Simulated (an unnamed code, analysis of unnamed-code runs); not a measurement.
# Sn_Ca in CaO (Fm-3m), charge 0, part 2 of 2

Aim: the structure, spin and electronic states of Sn_Ca in CaO (Fm-3m) with charge 0. The model is a cell of 64 host atoms with 1 Ca taken out and 1 Sn put in.

unnamed code; plane-wave PAW DFT, LDA; relaxation and single points of a defect supercell.

So far: The structure; Geometry, LDA.

### Step 3. Single point

Level of this step: plane-wave PAW DFT, LDA; single point of a neutral defect supercell on the structure relaxed with LDA (unnamed code).

Defect states can disperse in a cell of this size, so the energy is taken again at a 2×2×2 shifted mesh, on the relaxed structure. This run also reports how far each state near the gap is spread.

The sampling is now a 2×2×2 shifted mesh.

q0.point/input.yaml

```yaml
crystal:
  checkpoint: "../q0.relax_smeared.run"
  host: checkpoint
basis:
  ecutwfc: 420
  xc_grid: 2
hamiltonian:
  xc: lda
kpoints:
  mp_grid: { grid: [2, 2, 2], shift: [0.5, 0.5, 0.5] }
scf:
  occupations: { method: fermi_dirac, width: 0.01 }
  max_iter: 100
output:
  forces: true
  eigenvalues: true
  charged_corrections:
    epsilon: 3.86
    static_epsilon: 15.75
    defect_position: [0.5, 0.5, 0.5]
  eigenstates: { localisation: true }
  populations: true
  band_densities: [{ bands: [v1, v1] }, { bands: [c1, c1] }]
  write_density: true
  write_potential: true
  volumetric_format: npy
checkpoint:
  write: "../q0.point.run"
  compress: false
  write_wavefunctions: false
  write_every: 100000
```

The run is started by

```console
dft run input.yaml --threads 8 --pin off --max-ram 14131MiB --backend cpu --events-out ev --progress --plain --runs-dir out
```

Numbers of over 12 decimals in the logs are rounded to 6 here.

The log of the run:

```text
[...]
crystal.checkpoint: the structure is that of <dir>, a `relax` run, at its step 5: its result, under lda at a charge of 0 e; 64 atoms read, 0 with a starting moment; no density is read with it (checkpoint.read); crystal.structure_sha256 for this input is
[...]
Crystal: 64 atoms, lattice volume = 834.786 Å³
Basis set: ecut = 420 eV, 16279 PW (Γ), exchange–correlation on 128×128×128 points (8 copies of the dense FFT grid, shifted against one another)
Bands: 322, of which v1, the nominal top of the filled ones, is band 258 counted from 1 (257 counted from 0)
Symmetry: 1 space group operations
[...]
k-points: 4 of 8 (time reversal used)
[...]
SCF iter   1: F=—  HF=-78715.311079 eV  |F-HF|=—  |Δ(HF+E_count)|=         —  Δρ=1.78e-2  dr2=2.59e0  ethr=1.77e-3  ⟨swp⟩=7.8  Hψ=5664  notcnv=0  defer=127
[...]
SCF iter   8: F=-78714.668177 eV  HF=-78714.668177 eV  |F-HF|=3.41e-8  |Δ(HF+E_count)|=   9.12e-8  Δρ=3.29e-6  dr2=6.64e-8  ethr=1.94e-11  ⟨swp⟩=21.2  Hψ=11976  notcnv=0
SCF 1 converged in 8 iterations: F = -78714.668177 eV  dr2 = 6.64e-8
[...]
SCF converged after 8 iterations
Free energy (F): -78714.668177 eV
[...]
Internal energy: -78714.668177 eV  (E = F + TS)
E sigma→0 (E₀):  -78714.668177 eV
Fermi energy:    10.957070 eV
[...]
--- Forces (eV/Å), atoms counted from 1 ---
  atom   1  Ca     0.00044384     0.00021996     0.00025064
  atom   2  Ca    -0.00024909    -0.00034476    -0.00041299
  [... 28 atoms left out ...]
  atom  31  O      0.18701278     0.00105301     0.00014431
  [... 14 atoms left out ...]
  atom  46  O      0.00072113     0.18232264    -0.00067770
  [... 6 atoms left out ...]
  atom  53  O     -0.00027134    -0.00095047     0.18249159
  [... 3 atoms left out ...]
  atom  57  Sn     0.00062057     0.00143155    -0.00089637
  atom  58  Ca     0.00026922     0.02252259     0.02156775
  atom  59  Ca     0.02078795    -0.00068933     0.02070771
  atom  60  Ca     0.01955846     0.02022868     0.00069699
  atom  61  O      0.00122350     0.00012491    -0.18782148
  atom  62  O     -0.00002479    -0.18762772    -0.00112669
  atom  63  O     -0.18246396    -0.00069620    -0.00179000
  [... 1 atom left out ...]
  max |Σ_I F_I| component: 2.20e-6 eV/Å
--- Band table (eV) ---
[...]
[... further k-points left out ...]
--- Löwdin populations: 64 sites ---
  site symbol       q [e]
     0     Ca      8.3560
     1     Ca      8.3562
  [... 28 atoms left out ...]
    30      O      7.1979
  [... 14 atoms left out ...]
    45      O      7.1966
  [... 6 atoms left out ...]
    52      O      7.1968
  [... 3 atoms left out ...]
    56     Sn     13.4643
    57     Ca      8.3525
    58     Ca      8.3524
    59     Ca      8.3525
    60      O      7.1980
    61      O      7.1982
    62      O      7.1969
  [... 1 atom left out ...]
  spilling = 0.019932 (of n_electrons = 516.000000)
--- Band densities, each state counted as filled ---
  window                                       electrons  max residual (eV)  cut levels
  bands: [v1, v1]                               2.000000             2.9e-9           0
  bands: [c1, c1]                               2.000000             1.4e-4           0
```

It took 56 s on 8 threads of Arm Neoverse V1, shared host; peak memory 4.6 GiB; 7.1 min of CPU time.

Under LDA at a 2×2×2 shifted mesh the largest force component on this structure is 0.19 eV/Å, so it isn't at rest in these settings.

From eigenstates.tsv, first k-point; energies on the run's zero. The participation number counts the atoms that a state is spread over, of 64; bands count from 0.

| spin | band | energy (eV) | occupation | participation | largest share on | share |
| --- | --- | --- | --- | --- | --- | --- |
| both | 252 | 7.683 | 2.00 | 32.9 | O8 | 0.05 |
| both | 253 | 7.683 | 2.00 | 32.9 | O8 | 0.05 |
| both | 254 | 7.703 | 2.00 | 29.1 | O45 | 0.05 |
| both | 255 | 7.863 | 2.00 | 33.7 | O7 | 0.05 |
| both | 256 | 7.863 | 2.00 | 33.7 | O13 | 0.04 |
| both | 257 | 9.762 | 2.00 | 7.3 | Sn57 | 0.27 |
| both | 258 | 12.156 | 0.00 | 56.9 | Ca26 | 0.02 |
| both | 259 | 12.171 | 0.00 | 55.7 | Ca1 | 0.03 |
| both | 260 | 12.171 | 0.00 | 55.7 | Ca1 | 0.03 |
| both | 261 | 12.643 | 0.00 | 55.1 | Sn57 | 0.04 |
| both | 262 | 12.719 | 0.00 | 54.8 | Ca20 | 0.03 |

Under LDA at the first k-point of a 2×2×2 shifted mesh, the highest filled state is spread over 7 of 64 atoms, and the lowest empty one, 2.39 eV above it, is spread over 57 of 64 atoms.

Löwdin populations of the atoms near the centre, and their excess over far atoms of the same element, which can also hold differences between inequivalent host sites (the log counts sites from 0):

| atom | distance from the centre (Å) | electrons | excess |
| --- | --- | --- | --- |
| Sn57 | 0.00 | 13.464 | - |
| O63 | 2.46 | 7.197 | -0.114 |
| O46 | 2.46 | 7.197 | -0.115 |
| O53 | 2.46 | 7.197 | -0.115 |
| O61 | 2.46 | 7.198 | -0.113 |
| O62 | 2.46 | 7.198 | -0.113 |
| O31 | 2.46 | 7.198 | -0.113 |
| Ca58 | 3.34 | 8.352 | -0.004 |

Smooth density of the highest filled band in the ac plane at fractional y = 0.500, through the centre, with atoms of Ca and O and Sn within 0.45 Å of it.

Ten even steps from '_' (-0.22 Å⁻³) to '@' (0.48 Å⁻³), each cell a mean:
```
----------------------------------------------------
----------------------------------------------------
----------------------------------------------------
--------------------------==------------------------
------------------------++**==----------------------
------------------------==##------------------------
------------------------**@@==----------------------
----------------------------------------------------
----------------------------------------------------
------------------------======----------------------
--------------==------==----====------==------------
--------==****@@==----==..__--==----**@@**++--------
--------==++==**------==::..--==----++**====--------
----------------------==========--------------------
----------------------------------------------------
----------------------------------------------------
------------------------==++==----------------------
------------------------**@@==----------------------
------------------------==**------------------------
------------------------==++------------------------
----------------------------------------------------
----------------------------------------------------
----------------------------------------------------
----------------------------------------------------
```
Columns run along a (9.4 Å), rows up along c (9.4 Å). Atoms in or near the plane, at fractional coordinates: Ca at (0.00, 0.00), Ca at (0.25, 0.25), O at (0.00, 0.25), O at (0.25, 0.00), Ca at (0.00, 0.50), Ca at (0.25, 0.75), O at (0.00, 0.75), O at (0.24, 0.50), Ca at (0.50, 0.00), Ca at (0.75, 0.25), O at (0.50, 0.24), O at (0.75, 0.00), Sn at (0.50, 0.50), Ca at (0.75, 0.75) and more.

Smooth density of the lowest empty band in the ac plane at fractional y = 0.500, through the centre, with atoms of Ca and O and Sn within 0.45 Å of it.

Ten steps, logarithmic in the rise over the least value, from '_' (0.00 × 1e-2 Å⁻³) to '@' (1.66 × 1e-2 Å⁻³), each cell a mean:
```
####++----====++--::--**######++----====++==::==**##
++****==--::__::--==++****++**++====--....--==++****
..==++++==--__::====++++==--==++++==--__::==++++++--
::--==++++++--==++++====++++======++++::==**++==--::
++----==**######**==::==##@@**----++########++--::==
++::____==##%%##++..__--##@@++..__--##%%%%**::____==
**--::--++######**==--==%%@@**----++######**==::::++
----====++**++****++==--==++====++****++****++==----
..--==++==--__--++++++==::__--==++++==..::==++++==::
::++++++==::__--====++==--::==++++==--::..--==++++==
**##**====++==**==--============----++**==++==++**##
%%**==--**@@@@@@**..::--****==::..--%%@@@@%%++--++##
####++==++####%%++::----++**==--::--##%%####====**##
++**++====--::==--======--::======--==--::--==++****
..==++++==--__--==++++==--::--++++++==....--==++++--
::--==++++++::==**++++--::::--==++++++--==++++====::
++----==**##**####++====**##++--==**##**##**++----==
++::....--##%%##++::..==%%@@**--..--**%%##++::__..==
**--..--++##%%##**--..--##@@++..::++####%%##==::..++
==----++**##++****++--==**##++--==++**++****++==----
..--==++++==..--==++============++++==..--++++++==::
::++++++==::__::====++++==--++++++==--__..--==++++==
**##**==----..------++**##**##**==----::::----++**##
%%##==..--**++**==....++##%%##--..::++++**==::::++##
```
Columns run along a (9.4 Å), rows up along c (9.4 Å). Atoms in or near the plane, at fractional coordinates: Ca at (0.00, 0.00), Ca at (0.25, 0.25), O at (0.00, 0.25), O at (0.25, 0.00), Ca at (0.00, 0.50), Ca at (0.25, 0.75), O at (0.00, 0.75), O at (0.24, 0.50), Ca at (0.50, 0.00), Ca at (0.75, 0.25), O at (0.50, 0.24), O at (0.75, 0.00), Sn at (0.50, 0.50), Ca at (0.75, 0.75) and more.

Electrostatic potential energy in the ac plane at fractional y = 0.500, through the centre, with atoms of Ca and O and Sn within 0.45 Å of it. With pseudopotentials it is smooth inside the atoms' cores, unlike the true potential.

Ten even steps from '0' (-52 eV) to '9' (12 eV), each cell a mean:
```
02799523898510279952379851
46899978999754689997899975
89999999999998999999999999
99999877899998999987789999
47997412689843699741268995
04996100489720489610048972
25997201589843699720148983
89998655799999999865579998
99999989999999999998999999
78999999999877789999999987
24799646998789779985589863
01698303897899978961159840
02798424897799978973269851
46899879998777779998899975
89999999999988899999999999
99999877899999999987789999
57997423689976899742368996
14996100489731499610048972
25997201489721499720048983
79998645799976899864579998
99999988999999999998899999
78999999999877899999999987
24799746998632479975599863
01699402798400169941269840
```
Columns run along a (9.4 Å; values clipped at the 3rd and 97th percentile), rows up along c (9.4 Å). Atoms in or near the plane, at fractional coordinates: Ca at (0.00, 0.00), Ca at (0.25, 0.25), O at (0.00, 0.25), O at (0.25, 0.00), Ca at (0.00, 0.50), Ca at (0.25, 0.75), O at (0.00, 0.75), O at (0.24, 0.50), Ca at (0.50, 0.00), Ca at (0.75, 0.25), O at (0.50, 0.24), O at (0.75, 0.00), Sn at (0.50, 0.50), Ca at (0.75, 0.75) and more.

### Step 4. Results

```yaml
charge: 0
total_moment: none, the run has no spin polarisation
energy_gained_in_the_first_finished_relaxation_of_this_state_as_set_up: 1.19 eV, from the randomly displaced start
largest_displacement_from_the_ideal_sites: 0.11 Å
neighbours_of_sn57: O 2.46, O 2.46, O 2.46, O 2.46, O 2.46, O 2.46 Å
move_of_sn57_off_its_site: 0.00 Å
highest_filled_state_at_the_first_k_point: spread over 7 of 64 atoms
lowest_empty_state_at_the_first_k_point: 2.39 eV above it, spread over 57 of 64 atoms
```

What this shows: At charge 0 the cell relaxes by 1.19 eV from its start (a figure that depends in part on that start) in its first finished relaxation; after the last one (LDA) atoms stand up to 0.11 Å from the ideal sites; at the first k-point the highest filled state is spread over 7 of 64 atoms and the lowest empty one lies 2.39 eV above it. place-levels (LDA) holds charge 0 at 0 μB, and puts (+1/0) at 1.91 eV above the valence top, with a gap of 3.45 eV. The energy fell by 1.193 eV from the randomly displaced start; against the sites as typed, O62 ends farthest off, by 0.11 Å, once the mean shift is taken out. Keep in mind: LDA makes the gap too small and tends to spread out bound carriers; spin–orbit coupling, which can matter with heavy atoms, is left out; force components of up to 0.19 eV/Å remain in a run at the final settings.

[Logs are printed without paths, hosts, clocks, repeated set-up lines and the standing remarks that a program may print on its own settings, such as how far it seeks lower states.]

[Hosts, paths, dates, database ids (printed as entryN), source tags and the programs' standing remarks are cut or masked in the printed files.]

[A defect's name tells the site on which it was built; relaxed atoms can leave that site.]

[For some hosts the program warned that the k-mesh of the response run may be too coarse for force constants and the static dielectric constant; such warnings are not shown here.]
